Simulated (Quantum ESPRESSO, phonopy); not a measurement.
# Be2C (Fm-3m): a volume series of phonon spectra, part 10 of 10

Aim: how the vibrations of Be2C shift with volume, and the expansion that follows.

Experimental results on record:
- heat capacity C_P per formula unit 43.3 J/mol/K near room temperature (given in “High-Throughput Prediction of Finite-Temperature Properties using the Quasi-Harmonic Approximation”, 2016, arXiv:1603.06924)

Quantum ESPRESSO 7.5; DFT LDA, scalar-relativistic, plane waves, GBRV ultrasoft pseudopotentials.

So far. Step 28 (Lattice dynamics at this volume, V/V0 1.05): The time given is that of the 2 pw.x runs on displaced cells behind this step.

The database entry behind the starting cell differs from later determinations by our own check (0.1 to 0.3 % short, probably kX units), so it need not match the best structure at ambient conditions.

## (29) Mode Grüneisen parameters (continued)

Grüneisen at points, by row:

```
point  branch  frequency (cm⁻¹)  mode Grüneisen parameter
    Γ       4             675.7                      1.75
    Γ       6             723.2                      1.18
    Γ       9             964.9                      1.05
    X       1             427.3                      1.74
    X       3             439.1                      1.67
    X       4             660.8                      0.76
    X       6             732.5                      1.69
    X       8             828.6                      1.03
    X       9             972.4                      0.81
    U       1             430.6                      1.66
    U       2             467.5                      1.64
    U       3             514.7                      1.47
    U       4             610.1                       0.7
    U       5             721.4                      1.59
    U       6             738.1                      0.73
    U       7             738.9                      1.68
    U       8             786.3                       1.1
    U       9             909.5                      0.93
    K       1             430.6                      1.66
    K       2             467.5                      1.64
    K       3             514.7                      1.47
    K       4             610.1                       0.7
    K       5             721.4                      1.59
    K       6             738.1                      0.73
    K       7             738.9                      1.68
    K       8             786.3                       1.1
    K       9             909.5                      0.93
    L       1             443.3                      0.55
    L       3             633.7                      1.24
    L       5             637.1                      1.56
    L       6               690                      1.84
    L       8             824.3                      0.81
    L       9               827                      0.93
    W       1             397.6                      1.92
    W       2             478.9                      1.49
    W       3             592.7                      1.32
    W       5             657.9                      1.03
    W       6             753.7                      1.18
    W       8             842.6                      1.23
    W       9             860.2                      0.92
```

The printed pressures lie 0.20 GPa below −dE/dV of the same runs on average, in a series that spans 17 GPa: energy and stress disagree, as they do when the basis is incomplete, so the pressures are not converged.

## (30) Quasi-harmonic fit by phonopy

This step gave:

```yaml
volume_expansion_coefficient_at_300_k: 19.9 1e-6/K
isothermal_bulk_modulus_at_300_k: 206.3 GPa
c_p_at_300_k: 12.72 J/mol-atom/K
grueneisen_parameter_at_300_k: 1.294
```

The energy (each curve on its own zero) by volume; values in meV/atom:

```
volume (Å³/atom)  static  F at 0 K  F at 300 K  F at 1300 K
           6.290    4.34      9.99        10.6         21.1
           6.388    1.14      4.52        4.92         11.3
           6.485       0      1.15        1.31         3.66
           6.582    0.85     -0.16       -0.26        -1.99
           6.680    3.56      0.38        0.01        -5.92
           6.809    9.86      3.89        3.14        -8.39
```

Phonopy-qha, vinet fit of F(V) at each temperature; no electronic free energy. Qha vinet, by row:

```
T (K)  fitted volume (Å³/atom)  alpha_V (1e-6/K)  B_T (GPa)  C_P (J/mol-atom/K)  Grueneisen
  100                    6.602              1.58        209               0.977       1.358
  150                    6.603              5.36      208.7               3.395       1.308
  200                    6.605             10.46      208.1               6.667       1.299
  250                     6.61             15.52      207.3               9.915       1.296
  300                    6.615              19.9      206.3               12.72       1.294
  350                    6.623             23.51      205.2               15.02       1.294
  400                    6.631             26.42      203.9               16.85       1.294
  450                     6.64             28.78      202.7               18.31       1.295
  500                     6.65             30.72      201.3               19.49       1.296
  550                    6.661             32.33        200               20.45       1.298
  600                    6.672             33.69      198.7               21.24         1.3
  650                    6.683             34.87      197.3               21.89       1.302
  700                    6.695              35.9      195.9               22.45       1.305
  750                    6.707             36.83      194.4               22.93       1.307
  800                     6.72             37.66        193               23.34        1.31
  850                    6.732             38.43      191.6                23.7       1.313
```

Table of volume expansion coefficient, phonopy-qha, Vinet by temperature:

```
temperature (K)  volume expansion coefficient, phonopy-qha, Vinet (1e-6/K)
             75                                                       0.59
            125                                                        3.2
            150                                                       5.36
            200                                                       10.5
            225                                                       13.1
            275                                                       17.8
            300                                                       19.9
            350                                                       23.5
            375                                                       25.0
            425                                                       27.7
            450                                                       28.8
            500                                                       30.7
            525                                                       31.6
            575                                                       33.0
            600                                                       33.7
            650                                                       34.9
            675                                                       35.4
            725                                                       36.4
            750                                                       36.8
            800                                                       37.7
            825                                                       38.0
            875                                                       38.8
```

The fit gives a volume expansion of 19.9 × 10⁻⁶/K at 300 K.

## (31) What came out

```yaml
volume_expansion_coefficient_at_300_k: 19.9 1e-6/K
isothermal_bulk_modulus_at_300_k: 206.3 GPa
c_p_at_300_k: 12.72 J/mol-atom/K
grueneisen_parameter_at_300_k: 1.294
mean_mode_grueneisen_parameter_at_300_k: 1.25
```

In words: Near room temperature Be2C expands by 19.9 × 10⁻⁶/K in volume by LDA, with C_P = 12.7 J/(mol K) per mole of atoms and B_T = 206 GPa. The table stops at 875 K because beyond it the fitted volume comes within 1 % of the largest computed cell, where the fit loses its support. C_P at room temperature is 51 % of the classical 3R an atom, so the stiffest modes are still partly frozen out. A measured heat capacity per formula unit near room temperature is 43.3 J/mol/K (arXiv:1603.06924); the calculated 38.2 J/mol/K differs by -12 %. The heat-capacity-weighted Grüneisen parameter goes from 1.05 at 50 K to 1.24 at 800 K. Weighting γ by the density of states and each mode's heat capacity at 300 K, modes below 330 cm⁻¹ give about 5 % of the sum of γC that drives the expansion, those up to 670 cm⁻¹ 59 % and the rest 35 %. Among the labelled points γ is largest for branch 1 at W (398 cm⁻¹, 1.9) and smallest for branch 1 at L (443 cm⁻¹, 0.55). The printed pressures lie 0.20 GPa below −dE/dV of the same runs on average, in a series that spans 17 GPa: energy and stress disagree, as they do when the basis is incomplete, so the pressures are not converged. The supercell is 7.5 Å across at its narrowest and was not tested against a larger one: only its own wavevectors are exact, and acoustic branches between them, with the entropy at low temperature, can be off.

Measured cost of this study's runs, whether or not they are used above (LDA, Be2C, cutoff 45 Ry), on shared hosts:

| program | run | atoms | k-mesh | supercell | hardware | runs | wall time |
| --- | --- | --- | --- | --- | --- | --- | --- |
| Quantum ESPRESSO's pw.x | SCF | 3 | 8×8×8 | – | 8 MPI ranks of Arm Neoverse V1 | 1 | 1.5 s |
| Quantum ESPRESSO's pw.x | cell relaxation | 3 | 6×6×6 | – | 8 MPI ranks of Arm Neoverse V1 | 1 | 3 s |
| Quantum ESPRESSO's pw.x | SCF | 3 | 6×6×6 | – | 8 MPI ranks of Arm Neoverse V1 | 6 | 1.2 to 1.3 s each |
| Quantum ESPRESSO's ph.x | phonons by linear response | 3 | 6×6×6 | – | 8 MPI ranks of Arm Neoverse V1 | 6 | 11 to 14 s each |
| Quantum ESPRESSO's pw.x | SCF | 81 in the unit cell | 3×3×3 | 3×3×3 | 4 MPI ranks of Arm Neoverse V1 | 7 | 13 to 18 min each |

Each time is that of one step. Some steps read the files of earlier runs, which need not all be listed here.

[Logs are printed without paths, hosts, clocks, repeated set-up lines and the standing remarks that a program may print on its own settings, such as how far it seeks lower states.]

[Hosts, paths, dates, database ids (printed as entryN), source tags and the programs' standing remarks are cut or masked in the printed files.]

[A step with changed settings may run another functional than the one named; its input shows which.]

[Of the runs on displaced cells, only some may be shown.]
